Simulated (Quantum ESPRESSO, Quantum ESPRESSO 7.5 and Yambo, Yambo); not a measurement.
# Quasiparticle gap of GeS (Pnma) in Yambo

How does a plane-wave GW calculation on GeS (Pnma) run from the first input to the gap?

Program: Quantum ESPRESSO 7.5 and Yambo 5.3.0. Level of theory: PBE and many-body steps on it, plane waves. Results are calculated unless marked as measured.

**The experiments to reproduce.**

- Gap 1.78 eV: optical gap: neutral exciton X, direct transition at Gamma, polarized along armchair; exciton binding not added; photoluminescence and reflectance contrast; 5 K; bulk crystal (“Anisotropic Optical and Vibrational Properties of GeS”, 2021, pmc:8624986).

- Gap 1.778 eV: optical gap: free neutral exciton (X) energy extrapolated to 0 K, armchair polarized, from PL; temperature-dependent photoluminescence, O'Donnell fit; 0 K; bulk crystal (about 50 nm thick flake encapsulated in h-BN) (“Optical properties of orthorhombic germanium sulfide: Unveiling the Anisotropic Nature of Wannier Exciton”, 2023, arxiv:2305.00174).

Most raw output is cut from this account.

## (1) Set-up

It takes space group Pnma (No. 62, orthorhombic). Conventional cell: a = 10.481 Å, b = 3.646 Å, c = 4.299 Å, α = 90.00°, β = 90.00°, γ = 90.00°. Ge has 3 S at 2.44 to 2.45 Å nearest. Nearest to S lie 3 Ge at 2.44 to 2.45 Å. Farther neighbours and most contacts between anions are not listed.

The cell and positions come from the Crystallography Open Database and are kept as given unless a step says otherwise.

## (2) Ground state

This step: Quantum ESPRESSO 7.5; DFT, PBE, plane waves, norm-conserving pseudopotentials.

The ground-state density comes first.

Input file pw.in:

```
&control
  calculation = 'scf'
  prefix = 'x'
  outdir = 'o'
  pseudo_dir = 'pseudo'
/
&system
  ibrav = 0
  nat = 8
  ntyp = 2
  ecutwfc = 116.0
  nbnd = 64
  force_symmorphic = .true.
/
&electrons
  conv_thr = 1e-10
  electron_maxstep = 80
  mixing_beta = 0.5
/
ATOMIC_SPECIES
  Ge 72.63 Ge.upf
  S 32.06 S.upf
CELL_PARAMETERS angstrom
  10.4810000000 0.0000000000 0.0000000000
  0.0000000000 3.6460000000 0.0000000000
  0.0000000000 0.0000000000 4.2990000000
ATOMIC_POSITIONS crystal
  Ge 0.1221000000 0.2500000000 0.1277000000
  Ge 0.3779000000 0.7500000000 0.6277000000
  Ge 0.6221000000 0.2500000000 0.3723000000
  Ge 0.8779000000 0.7500000000 0.8723000000
  S 0.8495000000 0.2500000000 0.5023000000
  S 0.6505000000 0.7500000000 0.0023000000
  S 0.3495000000 0.2500000000 0.9977000000
  S 0.1505000000 0.7500000000 0.4977000000
K_POINTS automatic
  2 6 6 0 0 0
```

Command:

```sh
> OMP_NUM_THREADS=1 mpirun -n 8 pw.x -nk 8 -in pw.in > pw.out
```

It took 2.2 min on 8 MPI ranks of AMD EPYC 7R43, shared host; peak memory 3.3 GiB; 18 min of CPU time.

This step gave:

```
total energy               : -31641.5008 eV
gap                        : 1.130 eV
k of the valence top       : 0, 0, 0
k of the conduction bottom : 0, 0, 0
least direct gap           : 1.130 eV
```

The gap is direct, at Γ.

## (3) Bands along the symmetry lines

Levels along a band path, at the cheap level, show where the edges lie and whether the meshes to come will hold them.

Input file pw.in:

```
&control
  calculation = 'bands'
  prefix = 'x'
  outdir = 'o'
  pseudo_dir = 'pseudo'
/
&system
  ibrav = 0
  nat = 8
  ntyp = 2
  ecutwfc = 116.0
  nbnd = 62
  force_symmorphic = .true.
/
&electrons
  conv_thr = 1e-9
  electron_maxstep = 80
  diago_full_acc = .true.
  diago_thr_init = 5e-6
/
ATOMIC_SPECIES
  Ge 72.63 Ge.upf
  S 32.06 S.upf
CELL_PARAMETERS angstrom
  10.4810000000 0.0000000000 0.0000000000
  0.0000000000 3.6460000000 0.0000000000
  0.0000000000 0.0000000000 4.2990000000
ATOMIC_POSITIONS crystal
  Ge 0.1221000000 0.2500000000 0.1277000000
  Ge 0.3779000000 0.7500000000 0.6277000000
  Ge 0.6221000000 0.2500000000 0.3723000000
  Ge 0.8779000000 0.7500000000 0.8723000000
  S 0.8495000000 0.2500000000 0.5023000000
  S 0.6505000000 0.7500000000 0.0023000000
  S 0.3495000000 0.2500000000 0.9977000000
  S 0.1505000000 0.7500000000 0.4977000000
K_POINTS crystal
  100
  0.00000000 0.00000000 0.00000000 1
  0.06250000 0.00000000 0.00000000 1
  0.12500000 0.00000000 0.00000000 1
  0.18750000 0.00000000 0.00000000 1
  0.25000000 0.00000000 0.00000000 1
  0.31250000 0.00000000 0.00000000 1
  0.37500000 0.00000000 0.00000000 1
  0.43750000 0.00000000 0.00000000 1
  0.50000000 0.00000000 0.00000000 1
  0.50000000 0.06250000 0.00000000 1
  0.50000000 0.12500000 0.00000000 1
  0.50000000 0.18750000 0.00000000 1
  0.50000000 0.25000000 0.00000000 1
  0.50000000 0.31250000 0.00000000 1
  0.50000000 0.37500000 0.00000000 1
  0.50000000 0.43750000 0.00000000 1
  0.50000000 0.50000000 0.00000000 1
  0.43750000 0.50000000 0.00000000 1
  0.37500000 0.50000000 0.00000000 1
  0.31250000 0.50000000 0.00000000 1
  0.25000000 0.50000000 0.00000000 1
  0.18750000 0.50000000 0.00000000 1
  0.12500000 0.50000000 0.00000000 1
  0.06250000 0.50000000 0.00000000 1
  0.00000000 0.50000000 0.00000000 1
  0.00000000 0.43750000 0.00000000 1
  0.00000000 0.37500000 0.00000000 1
  0.00000000 0.31250000 0.00000000 1
  0.00000000 0.25000000 0.00000000 1
  0.00000000 0.18750000 0.00000000 1
  0.00000000 0.12500000 0.00000000 1
  0.00000000 0.06250000 0.00000000 1
  0.00000000 0.00000000 0.00000000 1
  0.00000000 0.00000000 0.06250000 1
  0.00000000 0.00000000 0.12500000 1
  0.00000000 0.00000000 0.18750000 1
  0.00000000 0.00000000 0.25000000 1
  0.00000000 0.00000000 0.31250000 1
  0.00000000 0.00000000 0.37500000 1
  0.00000000 0.00000000 0.43750000 1
  0.00000000 0.00000000 0.50000000 1
  0.06250000 0.00000000 0.50000000 1
  0.12500000 0.00000000 0.50000000 1
  0.18750000 0.00000000 0.50000000 1
  0.25000000 0.00000000 0.50000000 1
  0.31250000 0.00000000 0.50000000 1
  0.37500000 0.00000000 0.50000000 1
  0.43750000 0.00000000 0.50000000 1
  0.50000000 0.00000000 0.50000000 1
  0.50000000 0.06250000 0.50000000 1
  0.50000000 0.12500000 0.50000000 1
  0.50000000 0.18750000 0.50000000 1
  0.50000000 0.25000000 0.50000000 1
  0.50000000 0.31250000 0.50000000 1
  0.50000000 0.37500000 0.50000000 1
  0.50000000 0.43750000 0.50000000 1
  0.50000000 0.50000000 0.50000000 1
  0.43750000 0.50000000 0.50000000 1
  0.37500000 0.50000000 0.50000000 1
  0.31250000 0.50000000 0.50000000 1
  0.25000000 0.50000000 0.50000000 1
  0.18750000 0.50000000 0.50000000 1
  0.12500000 0.50000000 0.50000000 1
  0.06250000 0.50000000 0.50000000 1
  0.00000000 0.50000000 0.50000000 1
  0.00000000 0.43750000 0.50000000 1
  0.00000000 0.37500000 0.50000000 1
  0.00000000 0.31250000 0.50000000 1
  0.00000000 0.25000000 0.50000000 1
  0.00000000 0.18750000 0.50000000 1
  0.00000000 0.12500000 0.50000000 1
  0.00000000 0.06250000 0.50000000 1
  0.00000000 0.00000000 0.50000000 1
  0.50000000 0.00000000 0.00000000 1
  0.50000000 0.00000000 0.06250000 1
  0.50000000 0.00000000 0.12500000 1
  0.50000000 0.00000000 0.18750000 1
  0.50000000 0.00000000 0.25000000 1
  0.50000000 0.00000000 0.31250000 1
  0.50000000 0.00000000 0.37500000 1
  0.50000000 0.00000000 0.43750000 1
  0.50000000 0.00000000 0.50000000 1
  0.00000000 0.50000000 0.00000000 1
  0.00000000 0.50000000 0.06250000 1
  0.00000000 0.50000000 0.12500000 1
  0.00000000 0.50000000 0.18750000 1
  0.00000000 0.50000000 0.25000000 1
  0.00000000 0.50000000 0.31250000 1
  0.00000000 0.50000000 0.37500000 1
  0.00000000 0.50000000 0.43750000 1
  0.00000000 0.50000000 0.50000000 1
  0.50000000 0.50000000 0.00000000 1
  0.50000000 0.50000000 0.06250000 1
  0.50000000 0.50000000 0.12500000 1
  0.50000000 0.50000000 0.18750000 1
  0.50000000 0.50000000 0.25000000 1
  0.50000000 0.50000000 0.31250000 1
  0.50000000 0.50000000 0.37500000 1
  0.50000000 0.50000000 0.43750000 1
  0.50000000 0.50000000 0.50000000 1
```

Wall time 82 s (8 MPI ranks); peak memory 2.2 GiB; 11 min of CPU time.

This step gave:

```
gap                        : 1.128 eV
k of the valence top       : 0, 0, 0.3125
k of the conduction bottom : 0, 0, 0
least direct gap           : 1.130 eV
```

The gap is 1.128 eV, −0.002 eV from the run before at this level.

The electronic bands at the labelled points (eV, zero at the top of the highest filled band):

| point | band 53 | band 54 | band 55 | band 56 | band 57 | band 58 | band 59 | band 60 |
| --- | --- | --- | --- | --- | --- | --- | --- | --- |
| Γ | -1.67 | -0.85 | -0.84 | 0.00 | 1.13 | 2.58 | 2.79 | 3.06 |
| halfway | -1.73 | -1.43 | -0.68 | -0.10 | 1.77 | 2.47 | 2.62 | 2.94 |
| X | -1.91 | -1.91 | -0.36 | -0.36 | 2.42 | 2.42 | 2.63 | 2.63 |
| halfway | -1.72 | -1.72 | -0.45 | -0.45 | 1.87 | 1.87 | 2.94 | 2.94 |
| S | -1.48 | -1.48 | -1.48 | -1.48 | 1.84 | 1.84 | 1.84 | 1.84 |
| halfway | -1.48 | -1.48 | -1.29 | -1.29 | 1.68 | 1.68 | 1.72 | 1.72 |
| Y | -1.45 | -1.45 | -1.11 | -1.11 | 1.56 | 1.56 | 1.60 | 1.60 |
| halfway | -1.86 | -0.80 | -0.59 | -0.34 | 1.55 | 1.59 | 2.36 | 2.99 |
| Γ | -1.67 | -0.85 | -0.84 | 0.00 | 1.13 | 2.58 | 2.79 | 3.06 |
| halfway | -1.62 | -1.04 | -0.26 | -0.08 | 1.53 | 1.90 | 2.46 | 2.80 |
| Z | -0.95 | -0.95 | -0.19 | -0.19 | 1.74 | 1.74 | 2.60 | 2.60 |
| halfway | -0.81 | -0.81 | -0.20 | -0.20 | 1.71 | 1.71 | 2.52 | 2.52 |
| U | -0.73 | -0.73 | -0.21 | -0.21 | 1.72 | 1.72 | 2.47 | 2.47 |
| halfway | -1.48 | -1.48 | -1.16 | -1.16 | 3.00 | 3.00 | 3.66 | 3.66 |
| R | -1.44 | -1.44 | -1.44 | -1.44 | 2.84 | 2.84 | 2.84 | 2.84 |
| halfway | -1.88 | -1.88 | -1.32 | -1.32 | 2.94 | 2.94 | 3.13 | 3.13 |
| T | -2.18 | -2.18 | -1.38 | -1.38 | 3.15 | 3.15 | 3.33 | 3.33 |
| halfway | -1.51 | -1.51 | -0.68 | -0.68 | 2.08 | 2.08 | 3.58 | 3.58 |
| Z | -0.95 | -0.95 | -0.19 | -0.19 | 1.74 | 1.74 | 2.60 | 2.60 |
| jump to X | -1.91 | -1.91 | -0.36 | -0.36 | 2.42 | 2.42 | 2.63 | 2.63 |
| halfway | -1.17 | -1.17 | -0.63 | -0.63 | 2.25 | 2.25 | 2.69 | 2.69 |
| U | -0.73 | -0.73 | -0.21 | -0.21 | 1.72 | 1.72 | 2.47 | 2.47 |
| jump to Y | -1.45 | -1.45 | -1.11 | -1.11 | 1.56 | 1.56 | 1.60 | 1.60 |
| halfway | -2.11 | -2.11 | -0.89 | -0.89 | 1.71 | 1.71 | 3.11 | 3.11 |
| T | -2.18 | -2.18 | -1.38 | -1.38 | 3.15 | 3.15 | 3.33 | 3.33 |
| jump to S | -1.48 | -1.48 | -1.48 | -1.48 | 1.84 | 1.84 | 1.84 | 1.84 |

## (4) Empty states on the mesh, 1×4×4 mesh, 187 bands

The sums over transitions need many empty states on a uniform mesh; this step solves for them.

Input file pw.in:

```
&control
  calculation = 'nscf'
  prefix = 'x'
  outdir = 'o'
  pseudo_dir = 'pseudo'
/
&system
  ibrav = 0
  nat = 8
  ntyp = 2
  ecutwfc = 116.0
  nbnd = 187
  force_symmorphic = .true.
/
&electrons
  conv_thr = 1e-9
  electron_maxstep = 80
  diago_full_acc = .true.
  diago_thr_init = 5e-6
/
ATOMIC_SPECIES
  Ge 72.63 Ge.upf
  S 32.06 S.upf
CELL_PARAMETERS angstrom
  10.4810000000 0.0000000000 0.0000000000
  0.0000000000 3.6460000000 0.0000000000
  0.0000000000 0.0000000000 4.2990000000
ATOMIC_POSITIONS crystal
  Ge 0.1221000000 0.2500000000 0.1277000000
  Ge 0.3779000000 0.7500000000 0.6277000000
  Ge 0.6221000000 0.2500000000 0.3723000000
  Ge 0.8779000000 0.7500000000 0.8723000000
  S 0.8495000000 0.2500000000 0.5023000000
  S 0.6505000000 0.7500000000 0.0023000000
  S 0.3495000000 0.2500000000 0.9977000000
  S 0.1505000000 0.7500000000 0.4977000000
K_POINTS automatic
  1 4 4 0 0 0
```

Command:

```sh
> OMP_NUM_THREADS=1 mpirun -n 8 pw.x -nk 4 -in pw.in > pw.out
```

It took 58 s on 8 MPI ranks; peak memory 2.2 GiB.

Numbers from this step:

- gap: 1.130 eV
- k of the valence top: 0, 0, 0
- k of the conduction bottom: 0, 0, 0
- least direct gap: 1.130 eV
- k points computed: 10
- lowest point of the top converged band, above the valence top: 41.35 eV

On this mesh the gap is 1.130 eV.

## (5) Conversion and set-up

This step: Yambo 5.3.0; conversion and set-up on PBE, plane waves, norm-conserving pseudopotentials.

The states are converted to the many-body program's format and the q mesh is built.

Command:

```sh
> (cd o/x.save; p2y > p2y.log; mv SAVE ../..); yambo > setup.log
```

## (6) Screening and self-energy, 1×4×4 mesh, 187 bands, screening to 95.2 eV

Now the one-shot GW correction: screening in the RPA, then the self-energy of the levels asked for.

This step: G0W0 on PBE, plane waves, norm-conserving pseudopotentials.

Input file gw1.in:

```
HF_and_locXC
gw0
dyson
ppa
em1d
rim_cut
RandQpts= 1000000
RandGvec= 1 RL
EXXRLvcs= 116 Ry
VXCRLvcs= 464 Ry
Chimod= "HARTREE"
% BndsRnXp
 1 | 187 |
%
NGsBlkXp= 7 Ry
% LongDrXp
 1 | 1 | 1 |
%
% GbndRnge
 1 | 187 |
%
DysSolver= "n"
ExtendOut
PPAPntXp= 27.21138 eV
% QPkrange
 1 | 1 | 55 | 58 |
%
```

Command:

```sh
> OMP_NUM_THREADS=2 mpirun -n 4 yambo -F gw1.in -J gw1 -C gw1 > gw1.log
```

Numbers from this step:

```
G0W0 gap on the points computed              : 1.612 eV
starting gap on the mesh                     : 1.130 eV
k of the valence top                         : 0, 0, 0
k of the conduction bottom                   : 0, 0, 0
least direct G0W0 gap on the computed points : 1.612 eV
Z at the valence top                         : 0.7787
Z at the conduction bottom                   : 0.7959
```

The gap on the mesh goes from 1.13 eV to 1.61 eV, a correction of +0.48 eV.

Limits: finite bands, cutoff and mesh; no spin-orbit coupling; coarse k mesh. v1 is the top filled band, c1 the lowest empty one. Levels before and after the correction, in eV, zero at the valence-band top of each column:

|  | conduction bottom | valence top |
| --- | --- | --- |
| Kohn-Sham | 1.13 | 0.00 |
| G0W0 | 1.61 | 0.00 |

|  | level | energy (eV) |
| --- | --- | --- |
| Kohn-Sham | Γ v2 | -0.840 |
| Kohn-Sham | Γ v1 | 0.000 |
| Kohn-Sham | Γ c1 | 1.130 |
| Kohn-Sham | Γ c2 | 2.581 |
| G0W0 | Γ v2 | -0.959 |
| G0W0 | Γ v1 | 0.000 |
| G0W0 | Γ c1 | 1.612 |
| G0W0 | Γ c2 | 3.033 |

## (7) Where the time went

Times are wall times on the hardware named with each run, good to a factor of about two.

| step | time | memory (GiB) |
| --- | --- | --- |
| ground state | 2.2 min | 3.3 |
| bands along the symmetry lines | 82 s | 2.2 |
| empty states on the mesh | 58 s | 2.2 |

## (8) What came out

* PBE gap: 1.13 eV, indirect (only 2 meV under the direct gap)
* G0W0 gap on the mesh: 1.61 eV
* GW settings: 1×4×4 mesh, 187 bands, screening to 95.2 eV, Godby-Needs plasmon pole
* known limits: not at the basis limit; no spin-orbit coupling; coarse k mesh

In words: G0W0 moves the gap on the mesh from 1.13 eV to 1.61 eV (+0.48 eV), with Z of 0.78 and 0.80 at the edges. Only 1 of the mesh's irreducible points was corrected, so a valley elsewhere could overtake. The dearest step here is «screening and self-energy». Against experiment, by G0W0@PBE: the direct gap of 1.61 eV lies −0.17 eV from the measured 1.78 eV (exciton, 5 K, 2021); the direct gap of 1.61 eV lies −0.17 eV from the measured 1.778 eV (exciton, 0 K, encapsulated, 2023). An exciton line or allowed optical edge lies below the quasiparticle gap by the binding energy; a forbidden edge can push the onset above it. The calculation has static nuclei and no excitons; a measured gap holds zero-point and thermal motion, which mostly lowers it. Bands and cutoff are finite, so the gap is not at the basis limit. The miss can reach some tenths of an eV and take either sign; the mesh is an error of its own. In the G0W0 run levels were corrected at 1 k point alone, so a gap called «on the mesh» is the least over those, and an edge elsewhere would be missed. The 1×4×4 mesh is coarse for this cell, which bears on the long-range parts of exchange and screening. The many-body steps are scalar-relativistic: spin-orbit coupling is not in them.

[Paths, hosts, dates, memory and timing lines, banners, echoed tables and standing remarks are left out of the program output.]

[Logs are printed without paths, hosts, clocks, repeated set-up lines and the standing remarks that a program may print on its own settings, such as how far it seeks lower states.]

[Runs of the session that timed out or met a known fault of the program may be left out.]

[Hosts, paths, dates, database ids (printed as entryN), source tags and the programs' standing remarks are cut or masked in the printed files.]
